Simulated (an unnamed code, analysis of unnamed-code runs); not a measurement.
# N_i (6-fold void) in AlN (P6_3mc), charge −3, part 2 of 2

How does the lattice of AlN (P6_3mc) respond to N_i (6-fold void) at charge −3, and which states lie at the filling edge? The model is a cell of 72 host atoms with 1 N put in.

unnamed code; plane-wave PAW DFT, PBE; relaxation and single points of a defect supercell at fixed charge in a uniform background.

So far: The starting structure; Relaxing the atoms, PBE.

**3. Single point on the relaxed structure**

Level of this step: plane-wave PAW DFT, PBE; single point of a charged defect supercell on the structure relaxed with PBE; PAW set soft_1 (unnamed code).

Defect states can disperse in a cell of this size, so the energy is taken again at a 2×2×2 shifted mesh, on the relaxed structure. This run also reports how far each state near the gap is spread.

The sampling is now a 2×2×2 shifted mesh.

File qm3.point/input.yaml:

```yaml
crystal:
  checkpoint: "../qm3.relax_smeared.run"
  host: checkpoint
total_charge: -3
basis:
  ecutwfc: 420
  xc_grid: 2
hamiltonian:
  xc: pbe
  pseudopotentials: { kind: paw, paw: { folder: soft_1 } }
kpoints:
  mp_grid: { grid: [2, 2, 2], shift: [0.5, 0.5, 0.5] }
scf:
  occupations: { method: fermi_dirac, width: 0.01 }
  max_iter: 80
output:
  forces: true
  eigenvalues: true
  charged_corrections:
    epsilon: [4.49, 4.49, 4.72]
    static_epsilon: [8.15, 8.15, 9.65]
    defect_position: [0.666667, 0.666667, 0.345]
  eigenstates: { localisation: true }
  populations: true
  band_densities: [{ bands: [v1, v1] }, { bands: [c1, c1] }]
  write_density: true
  write_potential: true
  volumetric_format: npy
  elf: true
checkpoint:
  read: "../qm3.relax_smeared.run"
  write: "../qm3.point.run"
  compress: false
  write_wavefunctions: false
  write_every: 100000
```

Run with:

```sh
$ dft run input.yaml --threads 4 --pin off --max-ram 7536MiB --backend cpu --events-out ev --progress --plain --runs-dir out
```

Numbers of over 12 decimals in the logs are rounded to 6 here.

The log of the run:

```text
[...]
crystal.checkpoint: the structure is that of <dir>, a `relax` run, at its step 7: its result, under pbe at a charge of -3 e; 73 atoms read, 0 with a starting moment; crystal.structure_sha256 for this input is
[...]
Crystal: 73 atoms, lattice volume = 766.132 Å³
Basis set: ecut = 420 eV, 14913 PW (Γ), exchange–correlation on 128×128×144 points (8 copies of the dense FFT grid, shifted against one another)
Bands: 221, of which v1, the nominal top of the filled ones, is band 148 counted from 1 (147 counted from 0)
Symmetry: 1 space group operations
[...]
k-points: 4 of 8 (time reversal used)
[...]
iter 1 solved again at ethr=3.37e-5 eV; its pass at ethr=3.10e-3 eV (dr2=9.97e-2 eV) is discarded
[...]
SCF iter   8: F=-33623.084604 eV  HF=-33623.084604 eV  |F-HF|=4.05e-9  |Δ(HF+E_count)|=   8.10e-8  Δρ=1.40e-6  dr2=1.63e-8  ethr=3.38e-11  ⟨swp⟩=12.8  Hψ=5374  notcnv=0
SCF 1 converged in 8 iterations: F = -33623.084604 eV  dr2 = 1.63e-8
[...]
SCF converged after 8 iterations
Free energy (F): -33623.084604 eV
[...]
Internal energy: -33623.084604 eV  (E = F + TS)
E sigma→0 (E₀):  -33623.084604 eV
Fermi energy:    10.196076 eV
[...]
--- Forces (eV/Å), atoms counted from 1 ---
  atom   1  Al     0.00747781    -0.00451338     0.06441207
  atom   2  Al    -0.02408149     0.01353322     0.06458725
  [... 30 atoms left out ...]
  atom  33  Al     0.00139160     0.04999949     0.04820437
  atom  34  Al     0.05716395     0.03462009     0.01706720
  atom  35  N      0.00107554    -0.02553793     0.04067515
  [... 5 atoms left out ...]
  atom  41  Al     0.04178590    -0.02470770     0.04785030
  [... 1 atom left out ...]
  atom  43  N     -0.02094396     0.01207039     0.04053816
  [... 14 atoms left out ...]
  atom  58  Al    -0.05780196     0.03244853     0.01790969
  [... 6 atoms left out ...]
  atom  65  Al    -0.04002245    -0.02481342     0.04693947
  atom  66  Al    -0.00188091    -0.06614282     0.01876173
  atom  67  N      0.02110020     0.01051826     0.03840733
  [... 5 atoms left out ...]
  atom  73  N     -0.00187687     0.00246850    -0.17773791
  max |Σ_I F_I| component: 7.35e-5 eV/Å
[...]
F Makov-Payne    = n/a  (the rows are of the electrons' constant alone; dft place-levels tells what screens the charge)
[...]
--- Band table (eV) ---
[...]
[... further k-points left out ...]
--- Löwdin populations: 73 sites ---
  site symbol       q [e]
     0     Al      1.9521
     1     Al      1.9476
  [... 30 atoms left out ...]
    32     Al      1.9705
    33     Al      1.9695
    34      N      6.0479
  [... 5 atoms left out ...]
    40     Al      1.9706
  [... 1 atom left out ...]
    42      N      6.0480
  [... 14 atoms left out ...]
    57     Al      1.9697
  [... 6 atoms left out ...]
    64     Al      1.9706
    65     Al      1.9695
    66      N      6.0479
  [... 5 atoms left out ...]
    72      N      6.0624
  spilling = 0.008257 (of n_electrons = 296.000000)
--- Band densities, each state counted as filled ---
  window                                       electrons  max residual (eV)  cut levels
  bands: [v1, v1]                               2.000000             1.1e-9           0
  bands: [c1, c1]                               2.000000             1.2e-4           0
```

Wall time 56 s (4 threads of Arm Neoverse V1, shared host); peak memory 3.1 GiB; 3.5 min of CPU time.

Under PBE at a 2×2×2 shifted mesh the largest force component on this structure is 0.18 eV/Å, so it isn't at rest in these settings.

States next to the filling edge at the first k-point, on the run's own zero (eigenstates.tsv). The participation number counts the atoms that a state is spread over, of 73; bands count from 0.

```csv
spin,band,energy (eV),occupation,participation,largest share on,share
both,142,6.957,2.00,18.3,N43,0.12
both,143,7.035,2.00,20.7,N67,0.11
both,144,7.138,2.00,20.5,N67,0.11
both,145,8.552,2.00,6.1,N73,0.35
both,146,8.708,2.00,5.3,N73,0.38
both,147,8.822,2.00,5.7,N73,0.37
both,148,11.919,0.00,25.1,Al26,0.09
both,149,12.187,0.00,59.8,Al29,0.03
both,150,12.217,0.00,58.4,Al14,0.04
both,151,12.357,0.00,62.8,Al14,0.03
both,152,12.534,0.00,63.1,Al5,0.03
```

Under PBE at the first k-point of a 2×2×2 shifted mesh, the highest filled state is spread over 6 of 73 atoms, and the lowest empty one, 3.10 eV above it, is spread over 25 of 73 atoms.

Valence electrons by atom (Löwdin), nearest atoms first, with the excess over far atoms of the same element, which can also hold differences between inequivalent host sites (the log counts sites from 0):

```csv
atom,distance from the centre (Å),electrons,excess
N73,0.16,6.062,0.028
Al41,1.85,1.971,0.019
Al65,1.85,1.971,0.019
Al33,1.86,1.971,0.019
Al66,2.17,1.970,0.018
Al34,2.17,1.969,0.018
Al58,2.17,1.970,0.018
N43,2.36,6.048,0.014
```

Smooth density of the highest filled band in the ac plane at fractional y = 0.667, through the centre, with atoms of N within 0.45 Å of it.

Values in Å⁻³, 13 rows by 16 columns, each cell a mean:
```
0.00 0.00 0.00 0.00 0.00 0.00 0.00 0.00 0.00 0.00 0.00 0.00 0.00 0.00 0.00 0.00
0.00 0.00 0.00 0.00 0.00 0.00 0.00 0.00 0.00 0.00 0.00 0.00 0.00 0.00 0.00 0.00
0.00 0.00 0.00 0.00 0.00 0.00 0.00 0.00 0.00 0.00 0.00 0.00 0.00 0.00 0.00 0.00
0.00 0.00 0.00 0.00 0.00 0.00 0.00 0.00 0.00 0.00 0.00 0.00 0.00 0.00 0.00 0.00
0.00 0.00 0.00 0.00 0.00 0.00 0.00 0.00 0.00 0.00 0.00 0.00 0.00 0.00 0.00 0.00
0.00 0.00 0.00 0.00 0.00 0.00 0.00 0.00 0.00 0.00 0.00 0.00 0.00 0.00 0.00 0.00
0.00 0.00 0.00 0.00 0.00 0.00 0.00 0.01 0.00 0.00 0.00 0.00 0.00 0.01 0.01 0.00
0.00 0.00 0.00 0.00 0.00 0.00 0.00 0.00 0.01 0.06 0.09 0.14 0.03 0.01 0.01 0.00
0.00 0.00 0.00 0.00 0.00 0.00 0.00 0.00 0.02 0.14 0.29 0.28 0.07 0.01 0.00 0.00
0.00 0.00 0.00 0.00 0.00 0.00 0.00 0.00 0.00 0.02 0.01 0.01 0.01 0.00 0.00 0.00
0.00 0.00 0.00 0.00 0.00 0.00 0.00 0.00 0.00 0.00 0.00 0.00 0.00 0.00 0.00 0.00
0.00 0.00 0.00 0.00 0.00 0.00 0.00 0.00 0.00 0.00 0.00 0.00 0.00 0.00 0.00 0.00
0.00 0.00 0.00 0.00 0.00 0.00 0.00 0.00 0.00 0.00 0.00 0.00 0.00 0.00 0.00 0.00
```
Columns run along a (9.4 Å), rows up along c (10.0 Å). Atoms in or near the plane, at fractional coordinates: N at (0.67, 0.36).

Smooth density of the lowest empty band in the ac plane at fractional y = 0.667, through the centre, with atoms of N within 0.45 Å of it.

Ten steps, logarithmic in the rise over the least value, from '_' (0.01 × 1e-2 Å⁻³) to '@' (1.82 × 1e-2 Å⁻³), each cell a mean:
```
==--::..::::..--====--::::--==++******++==--------==
====::..::::..--====--::::::::--======--..::::::--==
++++==::::::--==++++++--....__..::::::..__....--==++
##****++====++********++--..__....::::..____::==****
####**++++++****######**==::....::::....__..--++####
##**++==--==++**####**++--......::::....__..::++**##
**++==::::::--++++**++==--::....::::::....::::--++**
==--....::....--====--------::::------::::----::--==
--::..______..::------::------==========------------
----::..__..::::------------==++++++++++==----------
------::::::::--------::::--==++++++++++==--::::----
------::::::::------::::..::::==========--......::--
----==++++++==----::::......__....::::..__......::::
==++**%%%%%%##++==----::....____::::..______....::--
++**%%@@@@@@%%##**++==--::..__::==++==::____::--====
**##%%@@@@@@@@%%##**++==--::__..--====::__::--==++**
####%%%%@@@@%%####**++++==::..__::--::..__::==++++**
****##************++++==--..______..______::--==++++
++======++==========--::::....__________..::::----==
--::::--++==::::----......::....::::::....::::..::--
--::....::....::::::......::::--======----::::..::--
====--::....::--------::--==++++******++++==------==
======--::::----======--==++****####******++========
++==--::....::--======----==****####****++==========
```
Columns run along a (9.4 Å), rows up along c (10.0 Å). Atoms in or near the plane, at fractional coordinates: N at (0.67, 0.36).

Electrostatic potential energy in the ac plane at fractional y = 0.667, through the centre, with atoms of N within 0.45 Å of it. With pseudopotentials it is smooth inside the atoms' cores, unlike the true potential.

Ten even steps from '0' (-3 eV) to '9' (12 eV), each cell a mean:
```
88631368887521478987411578
99865579998754689998755789
99887889999887899999877899
98876788999887889999888899
88643367888755678888655678
87520157887521368887411478
88641368888521368987411478
99865689999754689998745689
99988899999987899999888899
99887889999988889998888999
98754578999864568887545799
98620258998620147875101689
98630268999620158885101589
99864579999853464246535799
99987899999877750003777899
99877789999866630002766799
98754468898631252025312578
88631257898510047886100478
98741368999731368987413689
99865689999876789998766899
99988899999998999999988999
99887889999988899999888899
88754578888755678887655688
87630257887521368887411478
```
Columns run along a (9.4 Å; values clipped at the 3rd and 97th percentile), rows up along c (10.0 Å). Atoms in or near the plane, at fractional coordinates: N at (0.67, 0.36).

**4. A variation**

The first relaxation is repeated from undisplaced atoms, with a change in its input.

File qm3.try0/input.yaml:

```yaml
crystal:
  lattice:
    - [3.12975696, 3.0e-08, 0.0]
    - [-1.5648785, 2.71044902, 0.0]
    - [0.0, 0.0, 5.0174033]
  atoms:
    - { symbol: Al, position: [0.66666667, 0.33333333, 0.49923537] }
    - { symbol: Al, position: [0.33333333, 0.66666667, 0.99923537] }
    - { symbol: "N", position: [0.66666667, 0.33333333, 0.88076463] }
    - { symbol: "N", position: [0.33333333, 0.66666667, 0.38076463] }
  supercell: [3, 3, 2]
  defects:
    - { interstitial: { symbol: "N", position: [0.666667, 0.666667, 0.345] } }
total_charge: -3
basis:
  ecutwfc: 420
  xc_grid: 2
hamiltonian:
  xc: pbe
  pseudopotentials: { kind: paw, paw: { folder: soft_1 } }
kpoints:
  mp_grid: { grid: [1, 1, 1] }
scf:
  occupations: { method: fermi_dirac, width: 0.01 }
  max_iter: 80
output:
  forces: true
  charged_corrections:
    epsilon: [4.49, 4.49, 4.72]
    static_epsilon: [8.15, 8.15, 9.65]
    defect_position: [0.666667, 0.666667, 0.345]
relax:
  f_tol: 0.01
  max_steps: 40
  escape_saddle: false
```

The log of the run:

```text
[...]
Warning: the atoms were moved onto the symmetric positions of the space group found under crystal.symmetry.tolerance 1.0e-5 (fractional; [...]
[...]
Crystal: 73 atoms, lattice volume = 766.132 Å³
Basis set: ecut = 420 eV, 14913 PW (Γ), exchange–correlation on 128×128×144 points (8 copies of the dense FFT grid, shifted against one another)
Bands: 221, of which v1, the nominal top of the filled ones, is band 148 counted from 1 (147 counted from 0)
Symmetry: 6 space group operations
[...]
k-points: 1
[...]
SCF iter   1: F=—  HF=-33658.900995 eV  |F-HF|=—  |Δ(HF+E_count)|=         —  Δρ=1.29e-1  dr2=1.66e2  ethr=3.10e-3  ⟨swp⟩=6.0  Hψ=973  notcnv=0  defer=2
[...]
SCF iter  13: F=-33613.204589 eV  HF=-33613.204590 eV  |F-HF|=8.03e-7  |Δ(HF+E_count)|=   1.10e-6  Δρ=6.83e-6  dr2=8.80e-7  ethr=8.45e-10  ⟨swp⟩=2.0  Hψ=530  notcnv=0
SCF 1 converged in 13 iterations: F = -33613.204589 eV  dr2 = 8.80e-7
[...]
relax step   1: F+E_penalty+E_count = -33613.20458931 eV  Δ(F+E_penalty+E_count) = +0.000e0 eV  max|allowed force component| = 4.587e0 eV/Å  Δτ_max = 0.0000 Å  (13 SCF iters, dr2 threshold 2.50e-6 eV, accepted)
[...]
relax step   2: F+E_penalty+E_count = -33617.22205877 eV  Δ(F+E_penalty+E_count) = -4.017e0 eV  max|allowed force component| = 4.056e0 eV/Å  Δτ_max = 0.1584 Å  (7 SCF iters, dr2 threshold 1.00e-4 eV, accepted)
[...]
relax step   5: F+E_penalty+E_count = -33619.79018298 eV  Δ(F+E_penalty+E_count) = +1.638e-1 eV  max|allowed force component| = 7.526e-1 eV/Å  Δτ_max = 0.0630 Å  (6 SCF iters, dr2 threshold 9.66e-6 eV, rejected (line search))
[...]
relax step   8: F+E_penalty+E_count = -33620.01489725 eV  Δ(F+E_penalty+E_count) = -3.033e-4 eV  max|allowed force component| = 2.839e-3 eV/Å  Δτ_max = 0.0013 Å  (6 SCF iters, accepted)
NSCF: frozen V_eff on 1 k-points
[...]
SCF converged after 6 iterations
Free energy (F): -33620.014897 eV
[...]
Internal energy: -33620.014897 eV  (E = F + TS)
E sigma→0 (E₀):  -33620.014897 eV
Fermi energy:    9.869037 eV
[...]
--- Forces (eV/Å), atoms counted from 1 ---
  atom   1  Al    -0.00067295     0.00038853    -0.00054254
  atom   2  Al     0.00013727    -0.00007925    -0.00082078
  [... 30 atoms left out ...]
  atom  33  Al    -0.00000000     0.00283864    -0.00061116
  [... 1 atom left out ...]
  atom  35  N      0.00000000    -0.00083659     0.00031202
  [... 5 atoms left out ...]
  atom  41  Al     0.00245834    -0.00141932    -0.00061116
  [... 1 atom left out ...]
  atom  43  N     -0.00072451     0.00041829     0.00031202
  [... 16 atoms left out ...]
  atom  60  N     -0.00119285     0.00068869    -0.00151122
  [... 4 atoms left out ...]
  atom  65  Al    -0.00245834    -0.00141932    -0.00061116
  atom  66  Al    -0.00000000     0.00000315    -0.00101545
  atom  67  N      0.00072451     0.00041829     0.00031202
  atom  68  N      0.00000000    -0.00137739    -0.00151122
  [... 4 atoms left out ...]
  atom  73  N      0.00000000    -0.00000000     0.00188499
  max |Σ_I F_I| component: 1.92e-5 eV/Å
[...]
--- Band table (eV) ---
[...]
--- Relaxed structure (8 steps of the walk, 7 accepted, 0 SCFs on fresh bases) ---
  F+E_penalty+E_count = -33620.01489725 eV   max|allowed force component| = 2.839e-3 eV/Å
  atoms:
    - { symbol: Al, position: [0.223099, 0.110235, 0.250085] }
    - { symbol: Al, position: [0.111960, 0.221373, 0.495363] }
    [... 30 atoms left out ...]
    - { symbol: Al, position: [0.564545, 0.462423, 0.262934] }
    [... 1 atom left out ...]
    - { symbol: N, position: [0.538841, 0.411016, 0.457207] }
    [... 5 atoms left out ...]
    - { symbol: Al, position: [0.564545, 0.768789, 0.262934] }
    [... 1 atom left out ...]
    - { symbol: N, position: [0.538841, 0.794492, 0.457207] }
    [... 16 atoms left out ...]
    - { symbol: N, position: [0.782859, 0.550474, 0.179463] }
    [... 4 atoms left out ...]
    - { symbol: Al, position: [0.870911, 0.768789, 0.262934] }
    - { symbol: Al, position: [0.767861, 0.869056, 0.486337] }
    - { symbol: N, position: [0.922317, 0.794492, 0.457207] }
    - { symbol: N, position: [0.782859, 0.899051, 0.179463] }
    [... 4 atoms left out ...]
    - { symbol: N, position: [0.666667, 0.666667, 0.360504] }
```

It took 33 s on 4 threads; peak memory 0.83 GiB.

The change under test: symmetric start. Keys that steer the run, such as step limits, occupations and the start, can differ too, as the input shows.

The steps of the relaxation:

```csv
step,energy less that of the first step (eV),largest force component (eV/Å)
1,0.0000,4.5871
2,-4.0175,4.0557
3,-6.3686,2.8092
4,-6.7494,0.3930
5,-6.5856,0.7526
6,-6.8028,0.2078
7,-6.8100,0.0296
8,-6.8103,0.0028
```

Relaxation step 5 was tried and not accepted.

The run keeps the 6 symmetry operations that it works with, so distortions that break them were not tested.

The atoms that moved most (Å):

```csv
atom,dx,dy,dz,length
N67,0.235,0.136,0.169,0.320
N43,-0.235,0.136,0.169,0.320
N35,0.000,-0.272,0.169,0.320
Al34,0.140,0.081,-0.133,0.209
Al58,-0.140,0.081,-0.133,0.209
Al66,0.000,-0.161,-0.133,0.209
Al33,0.000,0.146,0.134,0.198
Al41,0.127,-0.073,0.134,0.198
```

With the change (symmetric start) the relaxation ends 0.000 eV below the first, level with it.

From the caveats of place-levels on the PBE run of this state at a 2×2×2 shifted mesh, each cut to its opening words:

- charge −3: it parts from the run that its charge is read beside by 3 carriers, of which the mean alone is read, by the spins about the atoms: that is narrow, but one of [...]
- charge −3: its displacements don't fall off away from the defect: farther atoms stand 0.049 Å off the host's places

The relaxation ends 93 meV an atom lower, with a largest force component of 0.0028 eV/Å.

**5. What came out**

```json
{
 "charge": "−3",
 "total moment": "none, the run has no spin polarisation",
 "energy gained in the first finished relaxation of this state as set up": "8.46 eV, from the start as set up",
 "largest displacement from the places given at the start": "0.32 Å",
 "neighbours of N73": "Al 1.93, Al 1.93, Al 1.93, Al 2.07, Al 2.07, Al 2.07 Å",
 "correction by place-levels, image charge and alignment (PBE)": "1.88 eV",
 "highest filled state at the first k-point": "spread over 6 of 73 atoms",
 "lowest empty state at the first k-point": "3.10 eV above it, spread over 25 of 73 atoms"
}
```

At charge −3 the cell relaxes by 8.46 eV from its start (a figure that depends in part on that start) in its first finished relaxation; after the last one (PBE) atoms stand up to 0.32 Å from the places given at the start; at the first k-point the highest filled state is spread over 6 of 73 atoms and the lowest empty one lies 3.10 eV above it. place-levels (PBE) holds charge −3 at 0 μB (lowest) and 2 μB (2.29 eV over the lowest), and puts (−2/−3) at 3.26 eV above the valence top, with a gap of 4.02 eV. The energy fell by 8.458 eV from the randomly displaced start; against the sites as typed, N67 ends farthest off, by 0.32 Å, once the mean shift is taken out. Against a neutral run at the same places, place-levels reads the difference in charge as narrow (1.28 Å where it is widest against the cell, wide from 1.41 Å); the carrier so read can be that of either run. With the change (symmetric start) the relaxation ends 0.000 eV below the first, level with it. Limits: PBE makes the gap too small and tends to spread out bound carriers; force components of up to 0.18 eV/Å remain in a run at the final settings.

[Logs are printed without paths, hosts, clocks, repeated set-up lines and the standing remarks that a program may print on its own settings, such as how far it seeks lower states.]

[Hosts, paths, dates, database ids (printed as entryN), source tags and the programs' standing remarks are cut or masked in the printed files.]

[A defect's name tells the site on which it was built; relaxed atoms can leave that site.]

[For some hosts the program warned that the k-mesh of the response run may be too coarse for force constants and the static dielectric constant; such warnings are not shown here.]
